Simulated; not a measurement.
## How well the gap of Si2N2O (Sinoite) can be computed

Aim: a best estimate of the quasiparticle gap of Si2N2O (Sinoite), with each correction and its cost laid out.

Main program and level: unnamed code; density functionals, hybrids, G0W0, plane waves, PAW.

Report form: the programs' logs are mostly left out.

In doubt: masses and optical values from hybrid runs of this build are listed as unsure (step 10), which bears on the screening that GW takes from such a start.

## 1. The structure

The structure is orthorhombic, space group Cmc2_1 (No. 36). Conventional cell: a = 8.869 Å, b = 5.493 Å, c = 4.849 Å, α = 90.00°, β = 90.00°, γ = 90.00°. Nearest to Si lie 1 O at 1.62 Å and 3 N at 1.72 Å. Nearest to N lie 3 Si at 1.72 Å. O has 2 Si at 1.62 Å nearest. Farther neighbours and most contacts between anions are not listed.

Structure file:

```cif
data_structure
_symmetry_space_group_name_H-M 'Cmc2_1'
_symmetry_Int_Tables_number 36
_cell_length_a 8.8690
_cell_length_b 5.4930
_cell_length_c 4.8490
_cell_angle_alpha 90.000
_cell_angle_beta 90.000
_cell_angle_gamma 90.000
_cell_volume 236.23
loop_
_atom_site_label
_atom_site_type_symbol
_atom_site_symmetry_multiplicity
_atom_site_Wyckoff_symbol
_atom_site_fract_x
_atom_site_fract_y
_atom_site_fract_z
_atom_site_occupancy
Si1 Si 8 b 0.17712 0.84974 0.72439 1
N1 N 8 b 0.21948 0.87648 0.38023 1
O1 O 4 a 0.50000 0.29221 0.77477 1
```

Geometry: measured cell, ions relaxed with LDA. The runs that relaxed it are not among those shown.

## 2. LDA bands

The cheap functional maps the bands first; the places of the edges decide which points the dearer methods must see.

This step: DFT, LDA, plane waves, PAW; PAW set soft_1.

input.yaml reads:

```yaml
crystal:
  lattice:
    - [4.4345, -2.7465, 0.0]
    - [4.4345, 2.7465, 0.0]
    - [0.0, 0.0, 4.849]
  atoms:
    - { symbol: Si, position: [0.0268637667, 0.3273850703, 0.2756089553] }
    - { symbol: Si, position: [0.9731362333, 0.6726149297, 0.7756089553] }
    - { symbol: Si, position: [0.6726149297, 0.9731362333, 0.2756089553] }
    - { symbol: Si, position: [0.3273850703, 0.0268637667, 0.7756089553] }
    - { symbol: "N", position: [0.0959594669, 0.3430010005, 0.6197741386] }
    - { symbol: "N", position: [0.9040405331, 0.6569989995, 0.1197741386] }
    - { symbol: "N", position: [0.6569989995, 0.9040405331, 0.6197741386] }
    - { symbol: "N", position: [0.3430010005, 0.0959594669, 0.1197741386] }
    - { symbol: O, position: [0.7922063002, 0.2077936998, 0.2252338121] }
    - { symbol: O, position: [0.2077936998, 0.7922063002, 0.7252338121] }
kpoints:
  mp_grid: { grid: [6, 6, 6] }
  band_path:
    path:
      - [[0.0, 0.0, 0.0], [0.5, 0.5, 0.0], [0.65410192, 0.34589808, 0.0]]
      - [[0.34589808, -0.34589808, 0.0], [0.0, 0.0, 0.0], [0.0, 0.0, -0.5], [0.34589808, -0.34589808, -0.5]]
      - [[0.65410192, 0.34589808, -0.5], [0.5, 0.5, -0.5], [0.5, 0.5, 0.0]]
      - [[0.0, 0.0, 0.0], [0.5, 0.0, 0.0], [0.5, 0.0, -0.5], [0.0, 0.0, -0.5], [0.5, 0.5, -0.5]]
    npoints: 10
hamiltonian:
  xc: lda
  pseudopotentials: { kind: paw, paw: { folder: soft_1 }, xc_functional: pbe }
scf:
  occupations: { method: fermi_dirac, width: 0.02 }
  n_extra_bands: 7
output:
  eigenvalues: true
  write_density: true
  write_potential: true
  elf: true
  volumetric_format: npy
```

On the command line:

```bash
$ dft run input.yaml --threads 3 --pin off --max-ram 92160MiB --backend cuda --events-out ev --progress --plain --runs-dir out --devices 1 --max-vram 13GiB
```

Elapsed: 10 s, on 1 × NVIDIA H100 80GB HBM3 (shared by 6 runs) with 3 threads of AMD EPYC 7R13 (Zen 3), shared host; peak memory 0.89 GiB.

Numbers from this step:

```
filled bands         : 24
gap                  : 4.942 eV
valence top at       : Γ
conduction bottom at : Γ
least direct gap     : 4.942 eV
```

The gap is direct, at Γ.

The electronic bands at the labelled points (eV, zero at the top of the highest nominally filled band):

| point | band 21 | band 22 | band 23 | band 24 | band 25 | band 26 | band 27 | band 28 |
| --- | --- | --- | --- | --- | --- | --- | --- | --- |
| Γ | -1.74 | -1.11 | -0.84 | 0.00 | 4.94 | 6.36 | 6.41 | 7.18 |
| halfway | -1.94 | -1.03 | -0.62 | -0.15 | 5.84 | 5.84 | 6.90 | 7.24 |
| Y | -2.28 | -1.00 | -0.49 | -0.28 | 6.30 | 6.49 | 7.02 | 7.35 |
| halfway | -2.28 | -0.92 | -0.70 | -0.36 | 6.37 | 6.57 | 7.05 | 7.36 |
| F0 | -2.16 | -1.13 | -0.71 | -0.56 | 6.42 | 6.77 | 7.18 | 7.29 |
| jump to Δ0 | -2.16 | -1.13 | -0.71 | -0.56 | 6.42 | 6.77 | 7.18 | 7.29 |
| halfway | -1.91 | -1.23 | -0.98 | -0.21 | 5.85 | 6.43 | 6.95 | 7.44 |
| Γ | -1.74 | -1.11 | -0.84 | 0.00 | 4.94 | 6.36 | 6.41 | 7.18 |
| halfway | -1.83 | -1.23 | -0.62 | -0.06 | 5.62 | 6.35 | 6.80 | 6.89 |
| Z | -1.50 | -1.50 | -0.23 | -0.23 | 5.75 | 5.75 | 6.36 | 6.36 |
| halfway | -1.46 | -1.46 | -0.61 | -0.61 | 6.38 | 6.38 | 6.41 | 6.41 |
| B0 | -1.35 | -1.35 | -1.06 | -1.06 | 6.52 | 6.52 | 6.98 | 6.98 |
| jump to G0 | -1.35 | -1.35 | -1.06 | -1.06 | 6.52 | 6.52 | 6.98 | 6.98 |
| halfway | -1.56 | -1.56 | -0.78 | -0.78 | 6.14 | 6.14 | 6.90 | 6.90 |
| T | -1.63 | -1.63 | -0.65 | -0.65 | 5.99 | 5.99 | 6.90 | 6.90 |
| halfway | -2.09 | -1.13 | -0.56 | -0.51 | 6.57 | 6.59 | 6.76 | 7.02 |
| Y | -2.28 | -1.00 | -0.49 | -0.28 | 6.30 | 6.49 | 7.02 | 7.35 |
| jump to Γ | -1.74 | -1.11 | -0.84 | 0.00 | 4.94 | 6.36 | 6.41 | 7.18 |
| halfway | -1.87 | -1.09 | -0.89 | -0.18 | 5.68 | 6.30 | 6.83 | 7.38 |
| S | -1.89 | -1.34 | -0.73 | -0.44 | 6.69 | 6.76 | 6.91 | 6.98 |
| halfway | -1.95 | -1.25 | -0.78 | -0.53 | 6.30 | 6.37 | 6.71 | 7.28 |
| R | -1.51 | -1.51 | -0.72 | -0.72 | 6.75 | 6.75 | 6.86 | 6.86 |
| halfway | -1.53 | -1.53 | -0.45 | -0.45 | 6.12 | 6.12 | 6.47 | 6.47 |
| Z | -1.50 | -1.50 | -0.23 | -0.23 | 5.75 | 5.75 | 6.36 | 6.36 |
| halfway | -1.71 | -1.71 | -0.38 | -0.38 | 5.82 | 5.82 | 6.78 | 6.78 |
| T | -1.63 | -1.63 | -0.65 | -0.65 | 5.99 | 5.99 | 6.90 | 6.90 |

Electrostatic potential energy in the ac plane of the conventional cell at fractional y = 0.124, with atoms of Si and N within 0.2 Å of it. With pseudopotentials it is smooth inside the atoms' cores, unlike the true potential.

Ten even steps from '_' (-33 eV) to '@' (12 eV), each cell a mean:
```
@@@@@@##::____**@@@@@@@@@@@@@@@@@@%%::____++@@@@@@
@@@@@@##..____==%%@@@@@@@@@@@@@@@@##..____==@@@@@@
@@@@@@%%==..::**%%@@@@@@@@@@@@@@%%%%==..::##@@@@@@
@@@@@@@@%%####%%%%%%@@@@@@@@@@@@%%%%%%##%%@@@@@@@@
@@@@@@@@@@%%%%%%%%%%@@@@@@@@@@@@%%%%%%%%@@@@@@@@@@
@@@@@@@@@@@@@@@@@@@@@@@@@@@@@@@@@@@@@@@@@@@@@@@@@@
@@@@@@%%%%%%%%@@@@@@@@@@@@@@@@@@@@@@@@%%%%%%%%@@@@
%%%%%%**++**##%%@@@@@@@@@@@@@@@@@@@@%%**++++##%%%%
::++**..__..==%%@@@@@@@@@@@@@@@@@@%%**::__..==**--
..==--..==::::##@@@@@@@@@@@@@@@@@@%%==__==::..++::
++##==__--..::##@@@@@@@@@@@@@@@@@@%%++__--::..****
@@%%**--..::++%%@@@@@@@@@@@@@@@@@@%%##--..::++%%@@
@@@@%%##++==**%%@@@@@@@@@@@@@@@@@@@@##====**%%@@@@
```
Columns run along a (8.9 Å; values clipped at the 3rd and 97th percentile), rows up along c (4.8 Å), edges of the conventional cell, whose origin can differ from the input's. Atoms in or near the plane, at fractional coordinates: Si at (0.82, 0.22), Si at (0.18, 0.22), N at (0.78, 0.88), N at (0.22, 0.88).

Valence density in the ac plane of the conventional cell at fractional y = 0.124, with atoms of Si and N within 0.2 Å of it. It is the smooth field of the valence electrons, not physical close to the nuclei.

Ten even steps from '_' (0.0 e/Å³) to '@' (3.5 e/Å³), each cell a mean:
```
______::**@@##--__________________..++@@%%--..____
______::##@@@@==..________________::##@@@@==..____
______..==##**::..______..________..==##**::______
________..::....____________________..::....______
__________________________________________________
__________________________________________________
__________________________________________________
::..__________________________________________....
**--..______________________________________..::++
%%==::______________________________________..--##
--::..______________________________________..::--
..____........______________________........____..
______..--==--..____________________::==--::______
```
Columns run along a (8.9 Å), rows up along c (4.8 Å), edges of the conventional cell, whose origin can differ from the input's. Atoms in or near the plane, at fractional coordinates: Si at (0.82, 0.22), Si at (0.18, 0.22), N at (0.78, 0.88), N at (0.22, 0.88).

## 3. HSE06

The screened hybrid is the usual rung above semilocal functionals: a quarter of exact exchange, cut off beyond a few ångström.

This step: DFT, HSE06, plane waves, PAW; PAW set soft_1.

input.yaml reads:

```yaml
crystal:
  lattice:
    - [4.4345, -2.7465, 0.0]
    - [4.4345, 2.7465, 0.0]
    - [0.0, 0.0, 4.849]
  atoms:
    - { symbol: Si, position: [0.0268637667, 0.3273850703, 0.2756089553] }
    - { symbol: Si, position: [0.9731362333, 0.6726149297, 0.7756089553] }
    - { symbol: Si, position: [0.6726149297, 0.9731362333, 0.2756089553] }
    - { symbol: Si, position: [0.3273850703, 0.0268637667, 0.7756089553] }
    - { symbol: "N", position: [0.0959594669, 0.3430010005, 0.6197741386] }
    - { symbol: "N", position: [0.9040405331, 0.6569989995, 0.1197741386] }
    - { symbol: "N", position: [0.6569989995, 0.9040405331, 0.6197741386] }
    - { symbol: "N", position: [0.3430010005, 0.0959594669, 0.1197741386] }
    - { symbol: O, position: [0.7922063002, 0.2077936998, 0.2252338121] }
    - { symbol: O, position: [0.2077936998, 0.7922063002, 0.7252338121] }
kpoints:
  mp_grid: { grid: [4, 4, 4] }
  band_path:
    path:
      - [0.0, 0.0, 0.0]
      - [0.5, 0.5, 0.0]
      - [0.65410192, 0.34589808, 0.0]
      - [0.34589808, -0.34589808, 0.0]
      - [0.0, 0.0, -0.5]
      - [0.34589808, -0.34589808, -0.5]
      - [0.65410192, 0.34589808, -0.5]
      - [0.5, 0.5, -0.5]
    npoints: 1
hamiltonian:
  xc: hse06
  pseudopotentials: { kind: paw, paw: { folder: soft_1 } }
scf:
  occupations: { method: fixed }
  n_extra_bands: 7
output:
  eigenvalues: true
```

Wall time 34 s (1 × NVIDIA H100 80GB HBM3 (shared by 6 runs) with 3 threads); peak memory 1.3 GiB; 54 s of CPU time.

Numbers from this step:

```yaml
gap: 6.623 eV
valence_top_at: Γ
conduction_bottom_at: Γ
least_direct_gap: 6.623 eV
```

The gap stands +1.68 eV against LDA.

## 4. PBE0

PBE0 differs from HSE06 by long-range exchange, so the pair shows what that tail is worth.

This step: DFT, PBE0, plane waves, PAW; PAW set soft_1.

input.yaml: that of step 3 with these lines changed.

```diff
@@ -30,3 +30,3 @@
 hamiltonian:
-  xc: hse06
+  xc: pbe0
   pseudopotentials: { kind: paw, paw: { folder: soft_1 } }
```

The job ended after 48 s (1 × NVIDIA H100 80GB HBM3 (shared by 6 runs) with 3 threads; peak memory 1.3 GiB; 65 s of CPU time).

This step gave:

- gap: 7.375 eV
- valence top at: Γ
- conduction bottom at: Γ
- least direct gap: 7.375 eV

The gap stands +2.43 eV against LDA.

## 5. Dielectric tensor

ε∞ sets how strongly the crystal screens. Perturbation theory gives it with local fields and without a sum over empty bands.

This step: dielectric response by perturbation theory, LDA, plane waves, PAW; PAW set soft_1.

input.yaml: that of step 4 with these lines changed.

```diff
@@ -18,20 +18,7 @@
   mp_grid: { grid: [4, 4, 4] }
-  band_path:
-    path:
-      - [0.0, 0.0, 0.0]
-      - [0.5, 0.5, 0.0]
-      - [0.65410192, 0.34589808, 0.0]
-      - [0.34589808, -0.34589808, 0.0]
-      - [0.0, 0.0, -0.5]
-      - [0.34589808, -0.34589808, -0.5]
-      - [0.65410192, 0.34589808, -0.5]
-      - [0.5, 0.5, -0.5]
-    npoints: 1
 hamiltonian:
-  xc: pbe0
-  pseudopotentials: { kind: paw, paw: { folder: soft_1 } }
+  xc: lda
+  pseudopotentials: { kind: paw, paw: { folder: soft_1 }, xc_functional: pbe }
 scf:
   occupations: { method: fixed }
-  n_extra_bands: 7
-output:
-  eigenvalues: true
+dielectric: {}
```

Wall time 31 s (1 × NVIDIA H100 80GB HBM3 (shared by 6 runs) with 3 threads); peak memory 1.6 GiB.

This step gave:

| Item | Value |
| --- | --- |
| stated error of ε∞ | 0.011 |

One over ε∞ averages 0.30, somewhat over the quarter of exact exchange in PBE0.

High-frequency dielectric tensor:

```
3.16 0.00 0.00
0.00 3.41 0.00
0.00 0.00 3.55
```

## 6. G0W0, 4×4×4 mesh, 106 empty bands, screening to 54 eV, PAW set soft_1 files

Now the one-shot GW correction: screening in the RPA, then the self-energy of the levels asked for. This step takes PAW set soft_1 files.

This step: G0W0 on LDA, plane waves, PAW; PAW set soft_1.

input.yaml: that of step 5 with these lines changed.

```diff
@@ -23,2 +23,7 @@
   occupations: { method: fixed }
-dielectric: {}
+gw:
+  n_empty_bands: 106
+  ecut_chi: 54
+  qp_bands: [v3, c3]
+  qp_kpoints: band_edges
+  screening: { model: contour_deformation }
```

It took 17 s on 1 × NVIDIA H100 80GB HBM3 (shared by 6 runs) with 3 threads; peak memory 1.2 GiB; 26 s of CPU time.

Numbers from this step:

```yaml
bands_summed: 130
rpa_eps_infinity_on_this_mesh_eigenvalues: 3.083, 3.338, 3.478
plane_waves_in_the_screening_matrix: 111
g0w0_gap_on_the_mesh: 6.601 eV
k_of_the_valence_top: 0, 0, 0
k_of_the_conduction_bottom: 0, 0, 0
starting_gap_on_the_mesh: 4.942 eV
least_direct_g0w0_gap_on_the_computed_points: 6.601 eV
```

The gap on the mesh goes from 4.94 eV to 6.60 eV, a correction of +1.66 eV. Between the two edge states, bare exchange in place of the xc potential would open the gap by 9.06 eV, and correlation takes back 7.40 eV.

## 7. G0W0, 4×4×4 mesh, 301 empty bands, screening to 108 eV, PAW set soft_1 files

Another rung: the empty bands reach about as high as the screening cutoff, so the two stay in balance.

input.yaml: that of step 6 with these lines changed.

```diff
@@ -24,4 +24,4 @@
 gw:
-  n_empty_bands: 106
-  ecut_chi: 54
+  n_empty_bands: 301
+  ecut_chi: 108
   qp_bands: [v3, c3]
```

Run time: 50 s. Hardware: 1 × NVIDIA H100 80GB HBM3 (shared by 6 runs) with 3 threads; peak memory 1.6 GiB.

This step gave:

| Quantity | Value |
| --- | --- |
| bands summed | 325 |
| RPA ε∞ on this mesh (eigenvalues) | 3.051, 3.297, 3.439 |
| plane waves in the screening matrix | 291 |
| G0W0 gap on the mesh | 6.892 eV |
| k of the valence top | 0, 0, 0 |
| k of the conduction bottom | 0, 0, 0 |
| starting gap on the mesh | 4.942 eV |
| least direct G0W0 gap on the computed points | 6.892 eV |

Against the run with 4×4×4 mesh, 106 empty bands, screening to 54 eV, PAW set soft_1 files, the gap moves by +0.29 eV.

## 8. G0W0, 4×4×4 mesh, 647 empty bands, screening to 180 eV, PAW set soft_1 files

input.yaml: that of step 7 with these lines changed.

```diff
@@ -24,4 +24,4 @@
 gw:
-  n_empty_bands: 301
-  ecut_chi: 108
+  n_empty_bands: 647
+  ecut_chi: 180.0
   qp_bands: [v3, c3]
```

The job ended after 1.9 min (1 × NVIDIA H100 80GB HBM3 (shared by 6 runs) with 3 threads; peak memory 3.1 GiB; 3.5 min of CPU time).

This step gave:

```
bands summed                                 : 671
RPA ε∞ on this mesh (eigenvalues)            : 3.034, 3.277, 3.412
plane waves in the screening matrix          : 645
q-points in the mesh                         : 64
G0W0 gap on the mesh                         : 7.050 eV
k of the valence top                         : 0, 0, 0
k of the conduction bottom                   : 0, 0, 0
starting gap on the mesh                     : 4.942 eV
Z at the valence top                         : 0.7926
Z at the conduction bottom                   : 0.8423
least direct G0W0 gap on the computed points : 7.050 eV
```

Against the run with 4×4×4 mesh, 301 empty bands, screening to 108 eV, PAW set soft_1 files, the gap moves by +0.16 eV.

Limits: finite bands, cutoff and mesh. v1 is the top filled band, c1 the lowest empty one. Levels before and after the correction, in eV, zero at the valence-band top of each column:

|  | conduction bottom | valence top |
| --- | --- | --- |
| Kohn-Sham | 4.94 | 0.00 |
| G0W0 | 7.05 | 0.00 |

|  | level | occupation | energy (eV) |
| --- | --- | --- | --- |
| Kohn-Sham | Γ v3 | 2 | -1.105 |
| Kohn-Sham | Γ v2 | 2 | -0.837 |
| Kohn-Sham | Γ v1 | 2 | 0.000 |
| Kohn-Sham | Γ c1 | 0 | 4.942 |
| Kohn-Sham | Γ c2 | 0 | 6.363 |
| Kohn-Sham | Γ c3 | 0 | 6.413 |
| G0W0 | Γ v3 | 2 | -1.202 |
| G0W0 | Γ v2 | 2 | -0.899 |
| G0W0 | Γ v1 | 2 | 0.000 |
| G0W0 | Γ c1 | 0 | 7.050 |
| G0W0 | Γ c2 | 0 | 8.743 |
| G0W0 | Γ c3 | 0 | 8.963 |

The parts of the quasiparticle energy at the two band edges (eV; QP = start + Σx + Σc − Vxc):

| run | edge | start | Σx | Σc | Vxc | Z | QP |
| --- | --- | --- | --- | --- | --- | --- | --- |
| 130 bands | valence top | 5.21 | -22.25 | 3.73 | -18.07 | 0.80 | 4.75 |
| 130 bands | conduction bottom | 10.15 | -7.48 | -3.67 | -12.35 | 0.85 | 11.35 |
| 325 bands | valence top | 5.21 | -22.25 | 3.32 | -18.07 | 0.80 | 4.35 |
| 325 bands | conduction bottom | 10.15 | -7.48 | -3.78 | -12.35 | 0.84 | 11.24 |
| 671 bands | valence top | 5.21 | -22.25 | 3.05 | -18.07 | 0.79 | 4.07 |
| 671 bands | conduction bottom | 10.15 | -7.48 | -3.90 | -12.35 | 0.84 | 11.12 |

## 9. G0W0@LDA, 2×2×2 mesh, 301 empty bands, screening to 108 eV, PAW set soft_1 files

A second mesh at equal bands and cutoff isolates the sampling error. Bands and cutoff differ from the step before, so it is read against an earlier run that matches them.

input.yaml: that of step 8 with these lines changed.

```diff
@@ -17,3 +17,3 @@
 kpoints:
-  mp_grid: { grid: [4, 4, 4] }
+  mp_grid: { grid: [2, 2, 2] }
 hamiltonian:
@@ -24,4 +24,4 @@
 gw:
-  n_empty_bands: 647
-  ecut_chi: 180.0
+  n_empty_bands: 301
+  ecut_chi: 108
   qp_bands: [v3, c3]
```

Wall time 15 s (1 × NVIDIA H100 80GB HBM3 (shared by 6 runs) with 3 threads); peak memory 1.2 GiB; 19 s of CPU time.

Numbers from this step:

| Item | Value |
| --- | --- |
| bands summed | 325 |
| RPA ε∞ on this mesh (eigenvalues) | 3.076, 3.395, 3.478 |
| plane waves in the screening matrix | 291 |
| G0W0 gap on the mesh | 6.908 eV |
| k of the valence top | 0, 0, 0 |
| k of the conduction bottom | 0, 0, 0 |
| starting gap on the mesh | 4.939 eV |
| least direct G0W0 gap on the computed points | 6.908 eV |

Against the run with 4×4×4 mesh, 301 empty bands, screening to 108 eV, PAW set soft_1 files, the gap moves by +0.015 eV.

## 10. G0W0@HSE06, 4×4×4 mesh, 301 empty bands, screening to 108 eV, PAW set soft_1 files

One-shot GW remembers its start. Another functional's orbitals and levels show by how much.

This step: G0W0 on HSE06, plane waves, PAW; PAW set soft_1.

input.yaml: that of step 9 with these lines changed.

```diff
@@ -17,6 +17,6 @@
 kpoints:
-  mp_grid: { grid: [2, 2, 2] }
+  mp_grid: { grid: [4, 4, 4] }
 hamiltonian:
-  xc: lda
-  pseudopotentials: { kind: paw, paw: { folder: soft_1 }, xc_functional: pbe }
+  xc: hse06
+  pseudopotentials: { kind: paw, paw: { folder: soft_1 } }
 scf:
```

Wall time 94 s (1 × NVIDIA H100 80GB HBM3 (shared by 6 runs) with 3 threads); peak memory 2 GiB.

Numbers from this step:

| Property | Result |
| --- | --- |
| bands summed | 325 |
| RPA ε∞ on this mesh (eigenvalues) | 2.611, 2.812, 2.911 |
| plane waves in the screening matrix | 291 |
| G0W0 gap on the mesh | 7.605 eV |
| k of the valence top | 0, 0, 0 |
| k of the conduction bottom | 0, 0, 0 |
| starting gap on the mesh | 6.623 eV |
| least direct G0W0 gap on the computed points | 7.605 eV |

Against the run with 4×4×4 mesh, 301 empty bands, screening to 108 eV, PAW set soft_1 files on LDA, the gap moves by +0.71 eV, while the start moved by +1.68 eV.

[end of part 1 of 2]

[Paths, hosts, dates, memory and timing lines, banners, echoed tables and standing remarks are left out of the program output.]

[Logs are printed without paths, hosts, clocks, repeated set-up lines and the standing remarks that a program may print on its own settings, such as how far it seeks lower states.]

[Runs of the session that timed out or met a known fault of the program may be left out.]

[Cells called generated may have been cut or substituted from an entry of the Crystallography Open Database or the Materials Project.]

[Hosts, paths, dates, database ids (printed as entryN), source tags and the programs' standing remarks are cut or masked in the printed files.]
